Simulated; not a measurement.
# SiC (Moissanite, P6_3mc): energy less the reference against volume, fitted and tested on a withheld row

System: SiC (Moissanite, P6_3mc), 2 C and 2 Si in the cell. From the study “SiC (Moissanite, P6_3mc): zone-centre modes under pressure”.

Method: DFT LDA, scalar-relativistic, plane waves, PAW; PAW set soft_1. Settings shared by all rows: cutoff 420 eV. The PAW files were made for PBE; the program adapts parts of them to the functional of the run, but their partial waves stay those of PBE, an approximation that was not tested in this session. Only the zone centre was solved, so an instability at another wavevector cannot show here.

Each row is one cell with its response, relaxed at fixed volume as far as symmetry leaves anything free; energies are extrapolated to zero smearing, and E0 is that at rest; the axis is the Cartesian z axis of the cell; shape and atoms are relaxed in each cell where symmetry leaves them free.

The table, with one value held back:

```csv
volume (Å³/atom),energy less the reference (meV/atom)
9.1305,86.59
9.3334,53.52
9.5363,?
9.7392,12.50
9.9421,3.03
10.044,0.75
10.145,0.00
10.348,2.83
10.551,10.97
10.754,23.91
```

Q: What energy less the reference should the row at volume = 9.5363 Å³/atom hold? Fit a suitable law to the other rows.

**Law.** Energy against volume follows the Birch–Murnaghan form, which is a polynomial in the Eulerian strain: third order, a cubic in t = (V/10.044)^(−2/3) − 1. In symbols, E = c0 + c1 t + c2 t² + c3 t³, with energy less the reference in meV/atom.

**Fit.** Least squares on 9 rows gives c0 = 0.74621, c1 = 221.961, c2 = 16625.9 and c3 = -1205.47.

```csv
volume (Å³/atom),t,computed,fit,computed − fit
9.1305,0.065634,86.59,86.595,-0.005
9.3334,0.050134,53.52,53.509,0.011
9.7392,0.020757,12.50,12.506,-0.006
9.9421,0.0068213,3.03,3.033,-0.003
10.044,0,0.75,0.746,0.004
10.145,-0.0066482,0.00,0.006,-0.006
10.348,-0.019682,2.83,2.827,0.003
10.551,-0.032297,10.97,10.961,0.009
10.754,-0.044514,23.91,23.916,-0.006
```

The slope vanishes at t = -0.00667, so the minimum lies at V = 10.044 × (1 + t)^(−3/2) = 10.15 Å³/atom. There B = V d²E/dV² = (4/9)(1 + t)² (d²E/dt²) / V = 231 GPa.

**Prediction.** At volume = 9.5363 Å³/atom, t = 0.035185, so the law predicts 29.086 meV/atom. The computed value is 29.08 meV/atom, within one unit of its last digit of the prediction. The row lies between fitted rows, so this is an interpolation. The miss is of the size of the rounding of the printed values.

Wall times in the study that this comes from, which may hold more runs than are used here (LDA, SiC, 4 atoms, cutoff 420 eV), all on 4 threads of Intel Xeon 6975P-C (Granite Rapids), shared host:

| run | k-mesh | runs | wall time |
| --- | --- | --- | --- |
| cell relaxation | 9×9×4 | 1 | 1.9 s |
| cell relaxation | 12×12×6 | 11 | 1.7 to 3.2 s each |
| DFPT phonons and Raman tensors | 12×12×6 | 1 | 60 s |
| DFPT phonons | 12×12×6 | 9 | 14 to 17 s each |

[Logs are printed without paths, hosts, clocks, repeated set-up lines and the standing remarks that a program may print on its own settings, such as how far it seeks lower states.]

[Hosts, paths, dates, database ids (printed as entryN), source tags and the programs' standing remarks are cut or masked in the printed files.]
